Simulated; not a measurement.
# BaCo2As2: which magnetic order is lowest, part 2 of 2

A self-consistent run ends on one state, which hangs on the start. Several orders of BaCo2As2 are therefore started and their energies compared.

Plane-wave spin-polarised DFT; first run at PBEsol; each input names its own settings.

So far, largest site moment (μB): step 2 (start 1: ferro ++) 0.530; step 3 (start 2: antiferro +−) 0.530; step 4 (order 3, typed as antiferro q=(1/2,1/2,1/2) +−+−) 0.508; step 5 (start 4: antiferro q=(0,0,1/2) +−−+) 0.434.

In doubt: warnings of the run leave room for a lower electronic state (step 7), so energies may not be the lowest and differences between runs may mislead; couplings from runs with rigid moments are approximate, which bears on exchange couplings and what follows from them.

**6. Run 5 (antiferro q=(1/2,1/2,1/2) +−−+)**

Level of this step: PBEsol; plane-wave spin-polarised DFT, collinear, default PAW files, self-consistent single point.

This order needs a doubled cell of 10 atoms.

Contents of input.yaml:

```yaml
crystal:
  lattice:
    - [-4.0019356862, 4.0019356862, 12.3912112544]
    - [0.0, 0.0, 12.3912112544]
    - [0.0, 4.0019356862, 0.0]
  atoms:
    - { symbol: Ba, position: [0.0, 0.0, 0.0] }
    - { symbol: Ba, position: [0.5, 0.0, 0.0] }
    - { symbol: Co, position: [0.0, 0.25, 0.5], spin: 2.0 }
    - { symbol: Co, position: [0.5, 0.25, 0.5], spin: -2.0 }
    - { symbol: Co, position: [0.5, 0.75, 0.5], spin: -2.0 }
    - { symbol: Co, position: [0.0, 0.75, 0.5], spin: 2.0 }
    - { symbol: As, position: [0.0, 0.65708188, 0.0] }
    - { symbol: As, position: [0.5, 0.65708188, 0.0] }
    - { symbol: As, position: [0.0, 0.34291812, 0.0] }
    - { symbol: As, position: [0.5, 0.34291812, 0.0] }
magnetization:
  spin_polarized: true
kpoints:
  mp_grid: { grid: [8, 16, 16] }
hamiltonian:
  xc: pbesol
scf:
  occupations: { method: fermi_dirac, width: 0.05 }
checkpoint:
  write: ground.run
  compress: false
  write_wavefunctions: false
  write_every: 100000
```

Command:

```
> dft run input.yaml --threads 8 --pin off --max-ram 15360MiB --backend cpu --events-out ev --progress --plain --runs-dir out
```

Numbers of over 12 decimals in the logs are rounded to 6 here.

The log of the run:

```text
Engine: dft, aarch64-unknown-linux-gnu
Pseudopotentials: kind: paw
Pseudopotential: Ba, paw, valence charge 10, recommended cutoff 420 eV (normal), Ba.paw
Pseudopotential: Co, paw, valence charge 17, recommended cutoff 420 eV (normal), Co.paw
Pseudopotential: As, paw, valence charge 15, recommended cutoff 420 eV (normal), As.paw
Functional definition: PBEsol
  exchange = pbesol_x
  correlation = pbesol_c
Crystal: 10 atoms, lattice volume = 198.451 Å³
Basis set: ecut = 420 eV, 3889 PW (Γ)
[...]
Symmetry: 8 space group operations
k-points: 205 of 2048 (time reversal used)
[...]
Starting moments: Σ|m| = 8 μB on 4 of 10 sites; this step starts from the density that it was given
[...]
the translation (0.5, 0, 0) carries every atom to within crystal.symmetry.tolerance of an atom of its element with the starting moment reversed, but both spin channels are solved: the run starts from a saved state that isn't shown to keep it, or this solve from the single point that its walk made first
[...]
spin=Collinear: Kerker preconditioning applied to the charge; magnetization (m = ρ↑ − ρ↓) channel mixes plain (no charge-response kernel on spin).
```

It took 8.9 min on 8 threads of Arm Neoverse N1, shared host; peak memory 6.9 GiB.

The run was cut off at the time limit after its SCF loop had closed; no result of it is taken.

**7. Start 6: antiferro q=(0,0,1/2) +−+−**

This order needs a doubled cell of 10 atoms.

input.yaml, the sections that differ from step 6:

```yaml
crystal:
  lattice:
    - [-2.0009678431, 2.0009678431, 6.1956056272]
    - [2.0009678431, -2.0009678431, 6.1956056272]
    - [4.0019356862, 4.0019356862, -12.3912112544]
  atoms:
    - { symbol: Ba, position: [0.0, 0.0, 0.0] }
    - { symbol: Ba, position: [0.0, 0.0, 0.5] }
    - { symbol: Co, position: [0.75, 0.25, 0.25], spin: 2.0 }
    - { symbol: Co, position: [0.75, 0.25, 0.75], spin: -2.0 }
    - { symbol: Co, position: [0.25, 0.75, 0.25], spin: 2.0 }
    - { symbol: Co, position: [0.25, 0.75, 0.75], spin: -2.0 }
    - { symbol: As, position: [0.65708188, 0.65708188, 0.0] }
    - { symbol: As, position: [0.65708188, 0.65708188, 0.5] }
    - { symbol: As, position: [0.34291812, 0.34291812, 0.0] }
    - { symbol: As, position: [0.34291812, 0.34291812, 0.5] }
kpoints:
  mp_grid: { grid: [16, 16, 8] }
# magnetization, hamiltonian, scf, checkpoint: as in step 6
```

The log of the run:

```text
[...]
Crystal: 10 atoms, lattice volume = 198.451 Å³
Basis set: ecut = 420 eV, 3895 PW (Γ), FFT grids on a1+a2+a3, a2, −a1+a2
Bands: 94, of which v1, the nominal top of the filled ones, is band 74 counted from 1 (73 counted from 0)
Symmetry: 8 space group operations
[...]
k-points: 333 of 2048
[...]
Starting moments: Σ|m| = 8 μB on 4 of 10 sites
[...]
Free energy (F): -51355.704325 eV
[...]
Internal energy: -51355.622240 eV  (E = F + TS)
E sigma→0 (E₀):  -51355.663283 eV
Entropy (-TS):   -0.082085 eV (-8.209 meV/atom)
Fermi energy:    12.633053 eV
[...]
[key lines of the parts left out:]
SCF converged after 13 iterations
Magnetization: 0.0000 μB (74.0000 up, 74.0000 down)
```

Wall time 7.2 min (8 threads); peak memory 11 GiB; 56 min of CPU time.

The run ends antiferromagnetic, with moments up to 0.424 μB, 6.67 meV an atom above the first run in free energy.

**8. Energies of the orders**

Lowest of the starts tried; no proof of the ground state; «order kept» is no where a typed moment turned over or fell under 0.15 μB. Ranking, by row:

| typed order | final state | order kept | energy over the lowest (meV an atom) | energy (meV a magnetic atom) | largest moment (μB) | net moment (μB a cell) | atoms |
| --- | --- | --- | --- | --- | --- | --- | --- |
| antiferro +- | ferromagnetic | no | 0 | 0 | 0.53 | 1.099 | 5 |
| ferro ++ | ferromagnetic | yes | 0 | 0 | 0.53 | 1.099 | 5 |
| antiferro q=(1/2,1/2,1/2) +-+- | antiferromagnetic | yes | 0.513 | 1.282 | 0.508 | 0 | 10 |
| antiferro q=(0,0,1/2) +--+ | antiferromagnetic | yes | 6.548 | 16.37 | 0.434 | 0 | 10 |
| antiferro q=(0,0,1/2) +-+- | antiferromagnetic | yes | 6.674 | 16.68 | 0.424 | 0 | 10 |

**9. Outcome**

```yaml
lowest_state_found: ferromagnetic (typed antiferro +−)
largest_site_moment_in_that_state: 0.530 μB
net_moment_a_cell_in_that_state: 1.1 μB
next_state: antiferromagnetic, 1.28 meV a magnetic atom higher
```

In words: Of the runs that finished, the ferromagnetic state from the start «antiferro +−» lies lowest, with moments up to 0.530 μB, 1.3 meV a magnetic atom below the next, an antiferromagnetic state. The two lowest states lie so close that the mesh, the functional or spin–orbit coupling could swap them. 1 of 5 starts lost or turned typed moments, so their energies belong to the state reached, not the one typed. A coupling run on the lowest state with moments reads a negative rotation (-0.029 meV a cell at q = (0.05, 0.05, -0.05) of its cell, a point of a coarse mesh), so another order, collinear or not, may lie lower; for orders in the ranking the self-consistent energies outweigh this reading. Not in the ranking, since the run did not finish: «antiferro q=(1/2,1/2,1/2) +−−+». These are free energies at a smearing of 0.05 eV.

To bear in mind: Only free energies at a smearing of 0.05 eV are compared; with states at the Fermi level the differences shift at zero width. Only the starts of this study were tried; further patterns, canted and longer-period orders are not in the ranking. The cell is a computed entry of a database, at its computed volume; whether it is the phase that this substance takes at low temperature was not checked, so the results belong to this structure alone.

[Logs and program files are shortened in this print: banners, set-up blocks, solver, clock and traceback lines can be left out without a mark of their own.]

[Logs are printed without paths, hosts, clocks, repeated set-up lines and the standing remarks that a program may print on its own settings, such as how far it seeks lower states.]

[Hosts, paths, dates, database ids (printed as entryN), source tags and the programs' standing remarks are cut or masked in the printed files.]

[Where a cell is said to come from a database of computed structures, the database is the Materials Project.]
